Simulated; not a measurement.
# Pb_Si in Si3N4 (P6_3/m), charge 0, part 2 of 2

One charge state (0) of a substitutional impurity in Si3N4 (P6_3/m), run in a cell of 126 host atoms with 1 Si taken out and 1 Pb put in.

Plane-wave PAW DFT, PBEsol; relaxation and single points of a defect supercell.

So far: Set-up; Geometry, PBEsol.

## Step 3: Levels and charges at this geometry

Level of this step: plane-wave PAW DFT, PBEsol; single point of a neutral defect supercell on the structure relaxed with PBEsol; PAW set soft_1.

Defect states can disperse in a cell of this size, so the energy is taken again at a 2×2×2 shifted mesh, on the relaxed structure. This run also reports how far each state near the gap is spread.

The sampling is now a 2×2×2 shifted mesh.

q0.point/input.yaml reads:

```yaml
crystal:
  checkpoint: "../q0.relax.run"
  host: checkpoint
basis:
  ecutwfc: 420
  xc_grid: 2
hamiltonian:
  xc: pbesol
  pseudopotentials: { kind: paw, paw: { folder: soft_1 }, xc_functional: pbe }
kpoints:
  mp_grid: { grid: [2, 2, 2], shift: [0.5, 0.5, 0.5] }
scf:
  occupations: { method: fermi_dirac, width: 0.01 }
  max_iter: 100
output:
  forces: true
  eigenvalues: true
  charged_corrections:
    epsilon: [4.29, 4.29, 4.37]
    static_epsilon: [8.29, 8.29, 8.25]
    defect_position: [0.352834, 0.473222, 0.583333]
  eigenstates: { localisation: true }
  populations: true
  band_densities: [{ bands: [v1, v1] }, { bands: [c1, c1] }]
  write_density: true
  write_potential: true
  volumetric_format: npy
  elf: true
checkpoint:
  read: "../q0.relax.run"
  write: "../q0.point.run"
  compress: false
  write_wavefunctions: false
  write_every: 100000
```

Launch:

```sh
dft run input.yaml --threads 4 --pin off --max-ram 15073MiB --backend cpu --events-out ev --progress --plain --runs-dir out
```

Numbers of over 12 decimals in the logs are rounded to 6 here.

Log:

```text
[...]
crystal.checkpoint: the structure is that of <dir>, a `relax` run, at its step 6: its result, under pbesol at a charge of 0 e; 126 atoms read, 0 with a starting moment; crystal.structure_sha256 for this input is
[...]
Crystal: 126 atoms, lattice volume = 1318.628 Å³
Basis set: ecut = 420 eV, 25805 PW (Γ), exchange–correlation on 180×180×120 points (8 copies of the dense FFT grid, shifted against one another)
Bands: 419, of which v1, the nominal top of the filled ones, is band 293 counted from 1 (292 counted from 0)
Symmetry: 1 space group operations
[...]
k-points: 4 of 8 (time reversal used)
[...]
Stability of the state it starts from, as read at its close in the unpolarized treatment: not read negative (Ritz values of 1 − χ₀K, real part plus size of imaginary part, from 1.2 to 1.7, by its mixing steps under no symmetry)
[...]
iter 1 solved again at ethr=3.37e-7 eV; its pass at ethr=3.10e-3 eV (dr2=1.97e-3 eV) is discarded
[...]
SCF iter   4: F=-72093.018307 eV  HF=-72093.018307 eV  |F-HF|=2.07e-8  |Δ(HF+E_count)|=   4.06e-8  Δρ=1.32e-6  dr2=3.52e-8  ethr=1.71e-11  ⟨swp⟩=16.2  Hψ=14353  notcnv=0
SCF 1 converged in 4 iterations: F = -72093.018307 eV  dr2 = 3.52e-8
[...]
SCF converged after 4 iterations
Free energy (F): -72093.018307 eV
[...]
Internal energy: -72093.018307 eV  (E = F + TS)
E sigma→0 (E₀):  -72093.018307 eV
Fermi energy:    9.750488 eV
[...]
--- Forces (eV/Å), atoms counted from 1 ---
  atom   1  Si     0.00103555     0.00070098    -0.00025067
  atom   2  Si     0.00207111     0.00006916    -0.00136664
  [... 41 atoms left out ...]
  atom  44  Pb     0.00753509    -0.00339611    -0.00088123
  [... 11 atoms left out ...]
  atom  56  Si    -0.00003428    -0.00340529    -0.00103179
  [... 5 atoms left out ...]
  atom  62  N     -0.00453468    -0.00038565    -0.00078535
  [... 4 atoms left out ...]
  atom  67  N     -0.00716883    -0.00397482     0.00071962
  [... 3 atoms left out ...]
  atom  71  N      0.00058901    -0.00020983    -0.00233116
  [... 11 atoms left out ...]
  atom  83  N      0.00225994     0.00552677     0.00025828
  [... 2 atoms left out ...]
  atom  86  Si     0.00251183    -0.00056421     0.00286569
  [... 4 atoms left out ...]
  atom  91  Si     0.00217499     0.00073999    -0.00072278
  [... 21 atoms left out ...]
  atom 113  N     -0.00128378     0.00007262     0.00245761
  [... 13 atoms left out ...]
  max |Σ_I F_I| component: 3.84e-5 eV/Å
--- Band table (eV) ---
[...]
[... further k-points left out ...]
--- Löwdin populations: 126 sites ---
  site symbol       q [e]
     0     Si      2.6417
     1     Si      2.6532
  [... 41 atoms left out ...]
    43     Pb     12.6384
  [... 11 atoms left out ...]
    55     Si      2.6468
  [... 5 atoms left out ...]
    61      N      5.9009
  [... 4 atoms left out ...]
    66      N      5.9111
  [... 3 atoms left out ...]
    70      N      5.8894
  [... 11 atoms left out ...]
    82      N      5.8944
  [... 2 atoms left out ...]
    85     Si      2.6531
  [... 4 atoms left out ...]
    90     Si      2.6426
  [... 21 atoms left out ...]
   112      N      5.8894
  [... 13 atoms left out ...]
  spilling = 0.013938 (of n_electrons = 586.000000)
--- Band densities, each state counted as filled ---
  window                                       electrons  max residual (eV)  cut levels
  bands: [v1, v1]                               2.000000             3.3e-9           0
  bands: [c1, c1]                               2.000000             1.3e-4           0
```

It took 2.3 min on 4 threads of Intel Xeon Platinum 8559C (Emerald Rapids), shared host; peak memory 9 GiB.

Reading the cycles: dr2 is the Hartree energy of the density residual (eV), the measure of convergence; HF is the Harris–Foulkes estimate of the energy, which meets the free energy F at convergence.

Under PBEsol at a 2×2×2 shifted mesh the largest force component on this structure is 0.01 eV/Å.

From eigenstates.tsv, first k-point; energies on the run's zero. The participation number counts the atoms that a state is spread over, of 126; bands count from 0.

```
spin  band  energy (eV)  occupation  participation  largest share on  share
both   287        7.793        2.00           45.6               N62   0.07
both   288        7.816        2.00           60.1               N64   0.03
both   289        7.934        2.00           28.9               N62   0.09
both   290        7.957        2.00           35.9               N21   0.07
both   291        8.026        2.00           65.4               N62   0.05
both   292        8.074        2.00           46.8               N22   0.06
both   293       11.341        0.00            7.2              Pb44   0.28
both   294       12.834        0.00           97.6              Si59   0.02
both   295       12.869        0.00           90.4               Si2   0.04
both   296       12.913        0.00          110.5              Si56   0.02
both   297       13.097        0.00           76.3              Si56   0.04
```

Under PBEsol at the first k-point of a 2×2×2 shifted mesh, the highest filled state is spread over 47 of 126 atoms, and the lowest empty one, 3.27 eV above it, is spread over 7 of 126 atoms.

Löwdin populations of the atoms near the centre, and their excess over far atoms of the same element, which can also hold differences between inequivalent host sites (the log counts sites from 0):

```
atom  distance from the centre (Å)  electrons  excess
Pb44                          0.10     12.638       -
 N67                          1.96      5.911   0.005
N113                          2.05      5.889  -0.016
 N71                          2.06      5.889  -0.017
 N62                          2.08      5.901  -0.005
Si86                          2.96      2.653   0.011
 Si2                          2.97      2.653   0.011
 N83                          3.04      5.894  -0.012
```

Smooth density of the highest filled band in the ab plane at fractional z = 0.583, through the centre, with atoms of Si and Pb and N within 0.45 Å of it.

Ten steps, logarithmic in the rise over the least value, from '0' (0.00 × 1e-2 Å⁻³) to '9' (4.28 × 1e-2 Å⁻³), each cell a mean:
```
0000000000011100000000145410000000000
0000000000000000001110011011100000010
0000000001110000000000000011000013332
0000000245410000000001221000000157752
0011002577542000002315541000000267620
0110012468741000036768630000013686200
2210000355310000246734200000024553101
7420001111000000133200001110011110025
5210011100000000000000001100000011135
0111011001111000000000000000001221011
0010000244431000000000000000000000110
0000014787531221000123200000000101332
0000026996312321001366431000013436753
0110269962001210012346630000136879851
2211578741001110000133200000257845411
3201344210035531000110000001234300013
2100000001379631000000000000000001123
1100011111455311000000000000000000111
0000001111211011000012221011000001110
0000010001110000001356531000110136630
1001112234310000001477420011101479754
1000136566310000025773100010012458863
0001357543100000135642001220011156531
0001243100011100022210036631000222100
```
Columns run along a (13.2 Å), rows up along b (13.2 Å). Atoms in or near the plane, at fractional coordinates: Si at (0.02, 0.81), Pb at (0.36, 0.47), Si at (0.68, 0.14), Si at (0.19, 0.20), Si at (0.53, 0.88), Si at (0.86, 0.55), Si at (0.12, 0.65), Si at (0.46, 0.31), Si at (0.79, 0.98), N at (0.00, 0.67), N at (0.33, 0.31), N at (0.67, 0.00), N at (0.19, 0.45), N at (0.54, 0.12) and more.

Smooth density of the lowest empty band in the ab plane at fractional z = 0.583, through the centre, with atoms of Si and Pb and N within 0.45 Å of it.

Values in Å⁻³, 13 rows by 16 columns, each cell a mean:
```
 0.00  0.00  0.00  0.00  0.00  0.00  0.00  0.00  0.00  0.00  0.00  0.00  0.00  0.00  0.00  0.00
 0.00  0.00  0.00  0.00  0.00  0.00  0.00  0.00  0.00  0.00  0.00  0.00  0.00  0.00  0.00  0.00
 0.00  0.00  0.00  0.00  0.00  0.00  0.00  0.00  0.00  0.00  0.00  0.00  0.00  0.00  0.00  0.00
 0.00  0.00  0.00  0.00  0.00  0.00  0.00  0.00  0.00  0.00  0.00  0.00  0.00  0.00  0.00  0.00
 0.00  0.00  0.00  0.00  0.00  0.00  0.01  0.00  0.00  0.00  0.00  0.00  0.00  0.00  0.00  0.00
 0.00  0.00  0.00  0.00  0.00  0.04  0.09  0.04  0.01  0.00  0.00  0.00  0.00  0.00  0.00  0.00
 0.00  0.01  0.02  0.10  0.03 -0.04  0.00  0.07  0.01  0.00  0.00  0.00  0.00  0.00  0.00  0.00
 0.00  0.02  0.03  0.10  0.04  0.02  0.04  0.01  0.00  0.00  0.00  0.00  0.00  0.00  0.00  0.00
 0.00  0.00  0.00  0.00  0.04  0.24  0.03  0.00  0.00  0.00  0.00  0.00  0.00  0.00  0.00  0.00
 0.00  0.00  0.00  0.00  0.03  0.09  0.02  0.00  0.00  0.00  0.00  0.00  0.00  0.00  0.00  0.00
 0.00  0.00  0.00  0.00  0.01  0.01  0.00  0.00  0.00  0.00  0.00  0.00  0.00  0.00  0.00  0.00
 0.00  0.00  0.00  0.02  0.01  0.00  0.00  0.00  0.00  0.00  0.00  0.00  0.00  0.00  0.00  0.00
 0.00  0.00  0.01  0.00  0.00  0.00  0.00  0.00  0.00  0.00  0.00  0.00  0.00  0.00  0.00  0.00
```
Columns run along a (13.2 Å), rows up along b (13.2 Å). Atoms in or near the plane, at fractional coordinates: Si at (0.02, 0.81), Pb at (0.36, 0.47), Si at (0.68, 0.14), Si at (0.19, 0.20), Si at (0.53, 0.88), Si at (0.86, 0.55), Si at (0.12, 0.65), Si at (0.46, 0.31), Si at (0.79, 0.98), N at (0.00, 0.67), N at (0.33, 0.31), N at (0.67, 0.00), N at (0.19, 0.45), N at (0.54, 0.12) and more.

Valence density in the ab plane at fractional z = 0.583, through the centre, with atoms of Si and Pb and N within 0.45 Å of it. It is the smooth field of the valence electrons, not physical close to the nuclei.

Ten steps, logarithmic in the rise over the least value, from '0' (0.0 e/Å³) to '9' (7.4 e/Å³), each cell a mean:
```
0001222211111110011124678764222221000
0111211101111111122234555433333210000
2223211112232211233223332222222122332
3233211245553212232344432111112356654
2222213578753111234577642101124688764
4443224788642001236788631111235787543
6654345665310000246776321111234544345
8764334431000000234442111111112222357
7653223210000000122211111110011123578
4333332100000112221100111111122234555
2222221222223455431112232211233223332
1111124565447888532245654211233344432
1011257876579997423578764211224567642
1012468875578874224688642000135788642
1112355533455543335665310000136776421
1111222212357765333432100000134543211
1110111124688764222220000000122211111
1111122235677543233210000011111100111
2112232234443222322122222223321111233
3212332344321111112456543233321134664
2112234665421001135788653223212367875
1011247886421011246887543443223578753
0001357875311111245553346665334565421
0001355542111111122222468875433432100
```
Columns run along a (13.2 Å), rows up along b (13.2 Å). Atoms in or near the plane, at fractional coordinates: Si at (0.02, 0.81), Pb at (0.36, 0.47), Si at (0.68, 0.14), Si at (0.19, 0.20), Si at (0.53, 0.88), Si at (0.86, 0.55), Si at (0.12, 0.65), Si at (0.46, 0.31), Si at (0.79, 0.98), N at (0.00, 0.67), N at (0.33, 0.31), N at (0.67, 0.00), N at (0.19, 0.45), N at (0.54, 0.12) and more.

## Step 4: Outcome

```yaml
charge: 0
total_moment: none, the run has no spin polarisation
energy_gained_in_the_first_finished_relaxation_of_this_state_as_set_up: 14.92 eV, from the randomly displaced start
largest_displacement_from_the_ideal_sites: 0.34 Å
neighbours_of_pb44: N 2.03, N 2.03, N 2.04, N 2.06, N 2.93, Si 2.97, Si 2.97 Å
move_of_pb44_off_its_site: 0.10 Å
highest_filled_state_at_the_first_k_point: spread over 47 of 126 atoms
lowest_empty_state_at_the_first_k_point: 3.27 eV above it, spread over 7 of 126 atoms
```

In words: At charge 0 the cell relaxes by 14.92 eV from its start (a figure that depends in part on that start) in its first finished relaxation; after the last one (PBEsol) atoms stand up to 0.34 Å from the ideal sites; at the first k-point the highest filled state is spread over 47 of 126 atoms and the lowest empty one lies 3.27 eV above it. place-levels (PBEsol) holds charge 0 at 0 μB (lowest) and 2 μB (2.94 eV over the lowest), and puts (+1/0) at 0.00 eV (with band filling) and (0/−1) at 3.05 eV (no change of the lowest state) above the valence top, with a gap of 4.19 eV. The energy fell by 14.924 eV from the randomly displaced start; against the sites as typed, N62 ends farthest off, by 0.34 Å, once the mean shift is taken out. What this leaves open: the images are only 8.7 Å apart; PBEsol makes the gap too small and tends to spread out bound carriers; spin–orbit coupling, which can matter with heavy atoms, is left out.

[Logs are printed without paths, hosts, clocks, repeated set-up lines and the standing remarks that a program may print on its own settings, such as how far it seeks lower states.]

[Hosts, paths, dates, database ids (printed as entryN), source tags and the programs' standing remarks are cut or masked in the printed files.]

[A defect's name tells the site on which it was built; relaxed atoms can leave that site.]

[For some hosts the program warned that the k-mesh of the response run may be too coarse for force constants and the static dielectric constant; such warnings are not shown here.]
